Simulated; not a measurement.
## The energy per atom of CsCd13 (Fm-3c)

Symmetry: Fm-3c, No. 226, cubic system. Conventional cell: a = 13.774 Å, b = 13.774 Å, c = 13.774 Å, α = 90.00°, β = 90.00°, γ = 90.00°. Cs has 24 Cd at 4.00 Å nearest. Nearest to Cd lie 12 Cd at 2.98 Å. Nearest to Cd lie 11 Cd at 2.87 to 4.05 Å and 2 Cs at 4.00 Å. Farther neighbours are not listed.

* method: plane-wave PAW DFT, PBEsol; relaxation of a reference phase for chemical potentials; PAW set soft_1
* program: unnamed code
* settings: cutoff 420 eV, 5×5×5 k-mesh, smearing width 0.05 eV, PAW set soft 1
* cost: 1 run, 3.6 min in all on 4 threads of Arm Neoverse V1, shared host (the runs of this entry)
* formation energy from Cs (bcc) and Cd (hcp): -0.070 eV/atom
* volume per atom, start and end: 24.29 and 23.33 Å³
* cell vectors at the end, lengths: 9.740, 9.740, 9.740 Å

The cell shrank by 3.9 % in volume. From the first step to the last the energy fell by 0.163 eV, across changes of basis, and the largest move was 0.008 Å (Cd15 and 23 other atoms alike).

[Hosts, paths, dates, database ids (printed as entryN), source tags and the programs' standing remarks are cut or masked in the printed files.]
